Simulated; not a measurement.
# The self-interstitial Mg_i (4-fold void) in MgH2 (P4_2/mnm) at charge +1

One charge state (+1) of a self-interstitial in MgH2 (P4_2/mnm), run in a cell of 72 host atoms with 1 Mg put in.

Calculated with an electronic-structure code; plane-wave PAW DFT, PBEsol and r2SCAN; relaxation and single points of a defect supercell at fixed charge in a uniform background.

## Step 1: The structure

The cell holds 73 atoms: 25 Mg and 48 H. Cell: a = 8.954 Å, b = 8.954 Å, c = 9.023 Å, α = 90.0°, β = 90.0°, γ = 90.0°. It derives from MgH2 (space group P4_2/mnm). Nearest the centre at fractional (0.250, 0.000, 0.750): Mg73 at 0.00 Å, H33 at 1.79 Å, H36 at 1.79 Å, H16 at 1.79 Å, H17 at 1.79 Å, Mg14 at 2.36 Å, Mg31 at 2.36 Å, Mg50 at 2.36 Å. The cell carries charge +1.

Known beforehand: the electronic dielectric constant, (4.16, 4.16, 4.21), and the static one, (11.89, 11.89, 8.50), from a response run on this crystal (DFPT, PBEsol) at that run's own cell.

The cell's shortest repeat is 9.0 Å.

Spin is on, and the cell's moment is fixed at 1 μB.

## Step 2: Relaxing the atoms, PBEsol

Random displacements of about 0.05 Å break the site symmetry at the start, so that the relaxation can reach a distorted minimum if there is one. Forces are taken at one point at (¼, ¼, ¼). The cell holds 1 electron fewer than the neutral one, with a uniform background that keeps it neutral on the whole. The electron count is odd, so at least one spin is unpaired; this run locks the moment at 1 μB.

qp1_M1.relax/input.yaml reads:

```yaml
crystal:
  lattice:
    - [8.95437031, 0.0, 0.0]
    - [0.0, 8.95437031, 0.0]
    - [0.0, 0.0, 9.0232221]
  atoms:
    - { symbol: Mg, position: [0.25, 0.25, 0.16666667] }
    - { symbol: Mg, position: [0.0, 0.0, 0.0] }
    - { symbol: H, position: [0.34777188, 0.34777188, 0.0] }
    - { symbol: H, position: [0.40222812, 0.09777188, 0.16666667] }
    - { symbol: H, position: [0.15222812, 0.15222812, 0.0] }
    - { symbol: H, position: [0.09777188, 0.40222812, 0.16666667] }
    - { symbol: Mg, position: [0.25, 0.25, 0.5] }
    - { symbol: Mg, position: [0.0, 0.0, 0.33333333] }
    - { symbol: H, position: [0.34777188, 0.34777188, 0.33333333] }
    - { symbol: H, position: [0.40222812, 0.09777188, 0.5] }
    - { symbol: H, position: [0.15222812, 0.15222812, 0.33333333] }
    - { symbol: H, position: [0.09777188, 0.40222812, 0.5] }
    - { symbol: Mg, position: [0.25, 0.25, 0.83333333] }
    - { symbol: Mg, position: [0.0, 0.0, 0.66666667] }
    - { symbol: H, position: [0.34777188, 0.34777188, 0.66666667] }
    - { symbol: H, position: [0.40222812, 0.09777188, 0.83333333] }
    - { symbol: H, position: [0.15222812, 0.15222812, 0.66666667] }
    - { symbol: H, position: [0.09777188, 0.40222812, 0.83333333] }
    - { symbol: Mg, position: [0.25, 0.75, 0.16666667] }
    - { symbol: Mg, position: [0.0, 0.5, 0.0] }
    - { symbol: H, position: [0.34777188, 0.84777188, 0.0] }
    - { symbol: H, position: [0.40222812, 0.59777188, 0.16666667] }
    - { symbol: H, position: [0.15222812, 0.65222812, 0.0] }
    - { symbol: H, position: [0.09777188, 0.90222812, 0.16666667] }
    - { symbol: Mg, position: [0.25, 0.75, 0.5] }
    - { symbol: Mg, position: [0.0, 0.5, 0.33333333] }
    - { symbol: H, position: [0.34777188, 0.84777188, 0.33333333] }
    - { symbol: H, position: [0.40222812, 0.59777188, 0.5] }
    - { symbol: H, position: [0.15222812, 0.65222812, 0.33333333] }
    - { symbol: H, position: [0.09777188, 0.90222812, 0.5] }
    - { symbol: Mg, position: [0.25, 0.75, 0.83333333] }
    - { symbol: Mg, position: [0.0, 0.5, 0.66666667] }
    - { symbol: H, position: [0.34777188, 0.84777188, 0.66666667] }
    - { symbol: H, position: [0.40222812, 0.59777188, 0.83333333] }
    - { symbol: H, position: [0.15222812, 0.65222812, 0.66666667] }
    - { symbol: H, position: [0.09777188, 0.90222812, 0.83333333] }
    - { symbol: Mg, position: [0.75, 0.25, 0.16666667] }
    - { symbol: Mg, position: [0.5, 0.0, 0.0] }
    - { symbol: H, position: [0.84777188, 0.34777188, 0.0] }
    - { symbol: H, position: [0.90222812, 0.09777188, 0.16666667] }
    - { symbol: H, position: [0.65222812, 0.15222812, 0.0] }
    - { symbol: H, position: [0.59777188, 0.40222812, 0.16666667] }
    - { symbol: Mg, position: [0.75, 0.25, 0.5] }
    - { symbol: Mg, position: [0.5, 0.0, 0.33333333] }
    - { symbol: H, position: [0.84777188, 0.34777188, 0.33333333] }
    - { symbol: H, position: [0.90222812, 0.09777188, 0.5] }
    - { symbol: H, position: [0.65222812, 0.15222812, 0.33333333] }
    - { symbol: H, position: [0.59777188, 0.40222812, 0.5] }
    - { symbol: Mg, position: [0.75, 0.25, 0.83333333] }
    - { symbol: Mg, position: [0.5, 0.0, 0.66666667] }
    - { symbol: H, position: [0.84777188, 0.34777188, 0.66666667] }
    - { symbol: H, position: [0.90222812, 0.09777188, 0.83333333] }
    - { symbol: H, position: [0.65222812, 0.15222812, 0.66666667] }
    - { symbol: H, position: [0.59777188, 0.40222812, 0.83333333] }
    - { symbol: Mg, position: [0.75, 0.75, 0.16666667] }
    - { symbol: Mg, position: [0.5, 0.5, 0.0] }
    - { symbol: H, position: [0.84777188, 0.84777188, 0.0] }
    - { symbol: H, position: [0.90222812, 0.59777188, 0.16666667] }
    - { symbol: H, position: [0.65222812, 0.65222812, 0.0] }
    - { symbol: H, position: [0.59777188, 0.90222812, 0.16666667] }
    - { symbol: Mg, position: [0.75, 0.75, 0.5] }
    - { symbol: Mg, position: [0.5, 0.5, 0.33333333] }
    - { symbol: H, position: [0.84777188, 0.84777188, 0.33333333] }
    - { symbol: H, position: [0.90222812, 0.59777188, 0.5] }
    - { symbol: H, position: [0.65222812, 0.65222812, 0.33333333] }
    - { symbol: H, position: [0.59777188, 0.90222812, 0.5] }
    - { symbol: Mg, position: [0.75, 0.75, 0.83333333] }
    - { symbol: Mg, position: [0.5, 0.5, 0.66666667] }
    - { symbol: H, position: [0.84777188, 0.84777188, 0.66666667] }
    - { symbol: H, position: [0.90222812, 0.59777188, 0.83333333] }
    - { symbol: H, position: [0.65222812, 0.65222812, 0.66666667] }
    - { symbol: H, position: [0.59777188, 0.90222812, 0.83333333] }
    - { symbol: Mg, position: [0.25, 0.0, 0.75] }
  host:
    repeats: [2, 2, 3]
    atoms:
      - { symbol: Mg, position: [0.5, 0.5, 0.5] }
      - { symbol: Mg, position: [0.0, 0.0, 0.0] }
      - { symbol: H, position: [0.69554375, 0.69554375, 0.0] }
      - { symbol: H, position: [0.80445625, 0.19554375, 0.5] }
      - { symbol: H, position: [0.30445625, 0.30445625, 0.0] }
      - { symbol: H, position: [0.19554375, 0.80445625, 0.5] }
total_charge: 1
basis:
  ecutwfc: 420
  xc_grid: 2
hamiltonian:
  xc: pbesol
kpoints:
  mp_grid: { grid: [1, 1, 1], shift: [0.25, 0.25, 0.25] }
magnetization:
  spin_polarized: true
  initial_magnetization: 1
  spin_locking: { lock_magnetization: hard }
scf:
  occupations: { method: fixed }
  max_iter: 60
output:
  forces: true
  charged_corrections:
    epsilon: [4.16, 4.16, 4.21]
    static_epsilon: [11.89, 11.89, 8.5]
    defect_position: [0.25, 0.0, 0.75]
relax:
  f_tol: 0.02
  max_steps: 80
  random_displacement: { amplitude: 0.05, seed: 7797 }
checkpoint:
  write: "../qp1_M1.relax.run"
  compress: false
  write_wavefunctions: true
  write_every: 100000
```

On the command line:

```bash
$ dft run input.yaml --threads 4 --pin off --max-ram 7536MiB --backend cpu --events-out ev --progress --plain --runs-dir out
```

Numbers of over 12 decimals in the logs are rounded to 6 here.

Output:

```text
[... repeated set-up lines and file paths are left out, and long positions are rounded to six places ...]
Engine: dft, x86_64-unknown-linux-gnu
Pseudopotentials: kind: paw
Pseudopotential: Mg, paw, valence charge 10, recommended cutoff 420 eV (normal), Mg.paw
Pseudopotential: H, paw, valence charge 1, recommended cutoff 420 eV (normal), H.paw
Functional definition: PBEsol
  exchange = pbesol_x
  correlation = pbesol_c
Crystal: 73 atoms, lattice volume = 723.489 Å³
Basis set: ecut = 420 eV, 14111 PW (Γ), exchange–correlation on 120×120×128 points (8 copies of the dense FFT grid, shifted against one another)
Bands: 222, of which v1, the nominal top of the filled ones, is band 149 counted from 1 (148 counted from 0)
Symmetry: 1 space group operations
k-points: 1
Non-local potential: Mg, projectors of the file, l = 0: 3, l = 1: 2, l = 2: 1
Non-local potential: H, projectors of the file, l = 0: 2, l = 1: 1
PAW form: soft (Blöchl's): semilocal exchange-correlation on the pseudo side does not see the compensation charge
PAW frozen core: Mg, regenerated for the run's functional, and the local potential with it (the file was generated under x = pbe(κ = 0.804, μ = 0.219515), c = pbe(β = 0.066725))
PAW one-centre angular grid: Mg, 110 points (default); XC on 64 Gauss nodes
PAW one-centre angular grid: H, 110 points (default); XC on 64 Gauss nodes
Initial density: superposition of atomic densities (chi_scale 0.1, normalization cell, long waves kept (reshape's long-wave potential 0.02 eV rms))
Starting moments: Σ|m| = 1 μB on 73 of 73 sites
Initial wavefunctions: pseudopotential atomic-orbital guess
Functional: x = pbesol(κ = 0.804, μ = 0.123457), c = pbesol(β = 0.046)
SCF iter   1: F=—  HF=-48577.981294 eV  |F-HF|=—  |Δ(HF+E_count)|=         —  Δρ=3.86e-2 (↑3.79e-2 ↓3.86e-2)  dr2=3.85e1  dr2_m=1.85e-2  M=1.000 μB ∫|m|=1.002 μB  β_m=0.30  ethr=3.10e-3  ⟨swp⟩=6.0  Hψ=1262  notcnv=0  defer=142
preconditioner: auto → Resta (q_TF=auto, 2.352 Å⁻¹)  ε∞=2.5  [insulator: Δε(μ)=0.360 eV  Ē_g=11.147 eV  n_scr=170 (ndim 8)  ℏωp=13.6 eV  f_vac=0.000  ε∞_Penn≈2.5]
spin=Collinear: Resta preconditioning applied to the charge; magnetization (m = ρ↑ − ρ↓) channel mixes plain (no charge-response kernel on spin).
SCF iter   2: F=—  HF=-48570.662318 eV  |F-HF|=—  |Δ(HF+E_count)|=    7.32e0  Δρ=2.60e-2 (↑2.55e-2 ↓2.60e-2)  dr2=1.81e1  dr2_m=1.17e-2  M=1.000 μB ∫|m|=1.003 μB  β_m=0.62  ethr=3.10e-3  ⟨swp⟩=2.0  Hψ=467  notcnv=0  defer=140
SCF iter   3: F=—  HF=-48564.371395 eV  |F-HF|=—  |Δ(HF+E_count)|=    6.29e0  Δρ=2.50e-3 (↑2.50e-3 ↓2.40e-3)  dr2=8.30e-2  dr2_m=3.36e-4  M=1.000 μB ∫|m|=1.056 μB  β_m=0.69  ethr=3.10e-3  ⟨swp⟩=2.0  Hψ=410  notcnv=0  defer=142
SCF iter   4: F=—  HF=-48564.416801 eV  |F-HF|=—  |Δ(HF+E_count)|=   4.54e-2  Δρ=8.52e-4 (↑8.52e-4 ↓8.03e-4)  dr2=9.69e-3  dr2_m=8.27e-5  M=1.000 μB ∫|m|=1.075 μB  β_m=0.81  ethr=2.79e-5  ⟨swp⟩=2.5  Hψ=535  notcnv=0  defer=142
SCF iter   5: F=—  HF=-48564.424894 eV  |F-HF|=—  |Δ(HF+E_count)|=   8.09e-3  Δρ=8.23e-5 (↑8.23e-5 ↓7.53e-5)  dr2=2.89e-4  dr2_m=3.49e-6  M=1.000 μB ∫|m|=1.088 μB  β_m=0.80  ethr=3.26e-6  ⟨swp⟩=2.0  Hψ=407  notcnv=0  defer=143
SCF iter   6: F=—  HF=-48564.424996 eV  |F-HF|=—  |Δ(HF+E_count)|=   1.03e-4  Δρ=2.72e-5 (↑2.72e-5 ↓2.50e-5)  dr2=2.63e-5  dr2_m=6.07e-7  M=1.000 μB ∫|m|=1.090 μB  β_m=0.89  ethr=9.73e-8  ⟨swp⟩=2.0  Hψ=470  notcnv=0  defer=143
SCF iter   7: F=—  HF=-48564.425008 eV  |F-HF|=—  |Δ(HF+E_count)|=   1.21e-5  Δρ=8.37e-6 (↑8.37e-6 ↓7.87e-6)  dr2=2.95e-6  dr2_m=3.83e-8  M=1.000 μB ∫|m|=1.090 μB  β_m=0.86  ethr=3.37e-9  ⟨swp⟩=4.0  Hψ=1048  notcnv=0
SCF iter   8: F=-48564.425009 eV  HF=-48564.425009 eV  |F-HF|=2.49e-8  |Δ(HF+E_count)|=   8.12e-8  Δρ=1.62e-6 (↑1.62e-6 ↓1.45e-6)  dr2=1.31e-7  dr2_m=9.64e-10  M=1.000 μB ∫|m|=1.091 μB  ethr=9.94e-10  ⟨swp⟩=3.5  Hψ=847  notcnv=0
SCF 1 converged in 8 iterations: F = -48564.425009 eV  dr2 = 1.31e-7
  greatest PAW one-centre occupation: 1.000 electrons in one spin orbital (limit 2), on the Mg atom at site 72 (counted from 0), in its partial waves of l = 1
relax step   1: F+E_penalty+E_count = -48564.42500852 eV  Δ(F+E_penalty+E_count) = +0.000e0 eV  max|allowed force component| = 3.902e0 eV/Å  Δτ_max = 0.0000 Å  (8 SCF iters, dr2 threshold 1.00e-5 eV, accepted)
[... the SCF cycles and remarks between the steps are left out from here to the last step ...]
relax step   2: F+E_penalty+E_count = -48567.06763614 eV  Δ(F+E_penalty+E_count) = -2.643e0 eV  max|allowed force component| = 1.573e0 eV/Å  Δτ_max = 0.1997 Å  (5 SCF iters, dr2 threshold 1.00e-4 eV, accepted)
relax step   3: F+E_penalty+E_count = -48567.80789776 eV  Δ(F+E_penalty+E_count) = -7.403e-1 eV  max|allowed force component| = 2.688e-1 eV/Å  Δτ_max = 0.1985 Å  (5 SCF iters, dr2 threshold 1.00e-4 eV, accepted)
relax step   4: F+E_penalty+E_count = -48568.01878897 eV  Δ(F+E_penalty+E_count) = -2.109e-1 eV  max|allowed force component| = 2.431e-1 eV/Å  Δτ_max = 0.2000 Å  (6 SCF iters, dr2 threshold 4.52e-6 eV, accepted)
relax step   5: F+E_penalty+E_count = -48568.08832026 eV  Δ(F+E_penalty+E_count) = -6.953e-2 eV  max|allowed force component| = 1.304e-1 eV/Å  Δτ_max = 0.2000 Å  (5 SCF iters, dr2 threshold 3.69e-6 eV, accepted)
relax step   6: F+E_penalty+E_count = -48568.12943827 eV  Δ(F+E_penalty+E_count) = -4.112e-2 eV  max|allowed force component| = 2.341e-2 eV/Å  Δτ_max = 0.2000 Å  (6 SCF iters, dr2 threshold 4.89e-6 eV, accepted)
SCF iter   1: F=—  HF=-48568.137915 eV  |F-HF|=—  |Δ(HF+E_count)|=         —  Δρ=1.01e-3 (↑9.86e-4 ↓1.01e-3)  dr2=1.97e-2  dr2_m=2.26e-5  M=1.000 μB ∫|m|=1.109 μB  β_m=0.30  ethr=4.83e-5  ⟨swp⟩=6.0  Hψ=683  notcnv=0  defer=143
SCF iter   2: F=—  HF=-48568.135776 eV  |F-HF|=—  |Δ(HF+E_count)|=   2.14e-3  Δρ=7.25e-4 (↑7.05e-4 ↓7.25e-4)  dr2=1.05e-2  dr2_m=1.17e-5  M=1.000 μB ∫|m|=1.109 μB  β_m=0.65  ethr=6.63e-6  ⟨swp⟩=1.0  Hψ=460  notcnv=0  defer=142
SCF iter   3: F=—  HF=-48568.133264 eV  |F-HF|=—  |Δ(HF+E_count)|=   2.51e-3  Δρ=3.99e-5 (↑3.98e-5 ↓3.99e-5)  dr2=3.40e-5  dr2_m=6.12e-8  M=1.000 μB ∫|m|=1.109 μB  β_m=0.82  ethr=3.54e-6  ⟨swp⟩=2.5  Hψ=548  notcnv=0  defer=143
SCF iter   4: F=—  HF=-48568.133305 eV  |F-HF|=—  |Δ(HF+E_count)|=   4.05e-5  Δρ=1.01e-5 (↑9.90e-6 ↓1.01e-5)  dr2=2.36e-6  dr2_m=6.14e-9  M=1.000 μB ∫|m|=1.109 μB  β_m=0.91  ethr=1.14e-8  ⟨swp⟩=2.0  Hψ=476  notcnv=0  defer=134
SCF iter   5: F=-48568.133306 eV  HF=-48568.133306 eV  |F-HF|=1.70e-8  |Δ(HF+E_count)|=   1.17e-6  Δρ=1.67e-6 (↑1.66e-6 ↓1.67e-6)  dr2=8.51e-8  dr2_m=2.42e-10  M=1.000 μB ∫|m|=1.109 μB  ethr=3.37e-11  ⟨swp⟩=2.0  Hψ=1352  notcnv=0
SCF 7 converged in 5 iterations: F = -48568.133306 eV  dr2 = 8.51e-8
relax step   7: F+E_penalty+E_count = -48568.13330611 eV  Δ(F+E_penalty+E_count) = -3.868e-3 eV  max|allowed force component| = 7.075e-3 eV/Å  Δτ_max = 0.0454 Å  (5 SCF iters, accepted)
NSCF: frozen V_eff on 1 k-points
the band table was solved once a step of the walk had ended and its energy, with any forces and stress, was formed, with the checks that follow a solve (2125 applications of the Hamiltonian). They found nothing against the state; [...]
SCF converged after 5 iterations
Magnetization: 1.0000 μB (149.0000 up, 148.0000 down)
Absolute magnetization: 1.1097 μB (∫|ρ↑−ρ↓|, with the PAW one-centre terms)
Spin contamination: 0.0008 ħ² per cell (⟨S²⟩ above its minimum at these occupations)
Per-site moments (μB) at R_I (Å): [(0.00596188, 0.793679), (0.00206681, 0.771070), (0.000385383, 0.757722), [... 70 left out ...]
Free energy (F): -48568.133306 eV
Harris-Foulkes:  -48568.133306 eV  (|F-HF|=1.70e-8)
Internal energy: -48568.133306 eV  (E = F + TS)
E sigma→0 (E₀):  -48568.133306 eV
Fermi energy:    5.766794 (↑ 5.766794, ↓ 2.213976) eV
--- Per-component energies (eV) ---
  E_band       = -9237.499704
  E_kinetic    = 2556.257566
  E_local      = -42674.012419  (includes V_loc(G=0)·N_el)
  E_nonlocal   = 2462.214930
  E_hartree    = 15296.455516
  E_xc         = -1145.464089
  E_vxc        = -1488.801556  (∫ρ·V_xc dr)
  E_paw        = -7046.985274  (= ΣΔE_a)
  E_vpaw       = -686.015505  (= ΣTr[D̂ρ^β])
  E_aug_tail   = -0.059150  (compensation charges beyond the density's cutoff)
  E_ewald      = -18018.011944
  E_core_change = 1.471557  (= ΣΔE_core)
  E_smearing   = -0.000000  (= −TS)
  E_closure    = -0.000000  (closes the sum)
  E_deformation_potential = 10.477899  (in the stress; not in F)
  Σ components = -48568.133306   (vs F -48568.133306, Δ=0.00e0)
--- Forces (eV/Å), atoms counted from 1 ---
  atom   1  Mg    -0.00022789    -0.00055523     0.00150511
  atom   2  Mg    -0.00643333    -0.00044432     0.00070519
  [... 10 atoms left out ...]
  atom  13  Mg     0.00054542    -0.00034821    -0.00293640
  atom  14  Mg     0.00484154     0.00059478    -0.00284121
  [... 1 atom left out ...]
  atom  16  H     -0.00563552    -0.00225698    -0.00331845
  atom  17  H     -0.00251087     0.00312110    -0.00258195
  [... 3 atoms left out ...]
  atom  21  H      0.00471860    -0.00635429     0.00597180
  [... 9 atoms left out ...]
  atom  31  Mg     0.00121457     0.00358152    -0.00144947
  [... 1 atom left out ...]
  atom  33  H      0.00014638    -0.00305705    -0.00119358
  [... 2 atoms left out ...]
  atom  36  H      0.00707520     0.00283440    -0.00184173
  [... 13 atoms left out ...]
  atom  50  Mg    -0.00264116    -0.00051553    -0.00272737
  [... 22 atoms left out ...]
  atom  73  Mg    -0.00016391     0.00115346     0.00534975
  max |Σ_I F_I| component: 5.96e-5 eV/Å
--- Charged-cell corrections in eV (Makov–Payne, q = +1.000 e, ε = [11.890, 11.890, 8.500]) ---
  F (periodic)     = -48568.133306  (uncorrected; the corrections below are reported, never added to it)
  E_corr1          = +0.211756  (monopole, q²α_M/2ε̄L, of the cell on which ε is isotropic)
  F Makov-Payne    = -48567.921550  (F + E_corr1; no measured alignment; for a localised charge, not one spread in a band: unchecked)
  no potential alignment in this run, which stands beside a crystal: run the host's input off dft write-host-input, and read the two finished runs by dft place-levels (neither reads a slab, a wire or a sheet, whose cell leaves a vacuum)
--- Band table (eV) ---
  k-point 0 ↑: bands = ["-71.2620", "-71.2599", "-71.1230", "-71.1093", [... 214 left out ...] "13.1377", "13.1930", "13.2931", "13.4189"]
  k-point 0 ↓: bands = ["-71.2534", "-71.2515", "-71.1194", "-71.1068", [... 214 left out ...] "13.2006", "13.2474", "13.3508", "13.4695"]
--- Relaxed structure (7 steps of the walk, 7 accepted, 0 SCFs on fresh bases) ---
  F+E_penalty+E_count = -48568.13330611 eV   max|allowed force component| = 7.075e-3 eV/Å
  atoms:
    - { symbol: Mg, position: [0.251684, 0.242631, 0.166612] }
    - { symbol: Mg, position: [-0.025081, 0.003518, 0.004479] }
    [... 10 atoms left out ...]
    - { symbol: Mg, position: [0.269351, 0.304181, 0.832136] }
    - { symbol: Mg, position: [-0.027105, 0.004340, 0.658322] }
    [... 1 atom left out ...]
    - { symbol: H, position: [0.422682, 0.114093, 0.831766] }
    - { symbol: H, position: [0.163072, 0.143104, 0.690322] }
    [... 3 atoms left out ...]
    - { symbol: H, position: [0.336075, 0.857113, -0.027534] }
    [... 9 atoms left out ...]
    - { symbol: Mg, position: [0.230466, 0.694300, 0.832028] }
    [... 1 atom left out ...]
    - { symbol: H, position: [0.336002, 0.858390, 0.684936] }
    [... 2 atoms left out ...]
    - { symbol: H, position: [0.077204, 0.885148, 0.830909] }
    [... 13 atoms left out ...]
    - { symbol: Mg, position: [0.526970, -0.004709, 0.659042] }
    [... 22 atoms left out ...]
    - { symbol: Mg, position: [0.250047, -0.000618, 0.829945] }
```

It took 30 s on 4 threads of Intel Xeon 6975P-C (Granite Rapids), shared host; peak memory 1.9 GiB.

The steps of the relaxation:

```tsv
step	energy less that of the first step (eV)	largest force component (eV/Å)
1	0.0000	3.9024
2	-2.6426	1.5730
3	-3.3829	0.2688
4	-3.5938	0.2431
5	-3.6633	0.1304
6	-3.7044	0.0234
7	-3.7083	0.0071
```

The atoms that moved most (Å, from the sites as typed, ahead of the random displacement, the mean shift of all atoms taken out):

```tsv
atom	dx	dy	dz	length
Mg73	-0.001	-0.003	0.726	0.726
Mg31	-0.176	-0.496	-0.007	0.527
Mg13	0.172	0.488	-0.006	0.517
H21	-0.106	0.086	-0.244	0.280
Mg14	-0.244	0.041	-0.071	0.257
Mg50	0.240	-0.040	-0.064	0.252
H17	0.096	-0.079	0.218	0.251
H5	0.116	-0.104	-0.196	0.250
```

The largest force component ends at 0.0071 eV/Å, within the tolerance of 0.02 eV/Å. The energy fell by 3.71 eV, counted from the randomly displaced start.

Neighbours of Mg73 at the end:

```tsv
atom	distance (Å)
H36	1.855
H16	1.856
H17	1.962
H21	1.967
H33	1.974
H5	1.987
Mg13	2.735
Mg31	2.738
```

[end of part 1 of 2]

[Logs are printed without paths, hosts, clocks, repeated set-up lines and the standing remarks that a program may print on its own settings, such as how far it seeks lower states.]

[Hosts, paths, dates, database ids (printed as entryN), source tags and the programs' standing remarks are cut or masked in the printed files.]

[A defect's name tells the site on which it was built; relaxed atoms can leave that site.]

[For some hosts the program warned that the k-mesh of the response run may be too coarse for force constants and the static dielectric constant; such warnings are not shown here.]
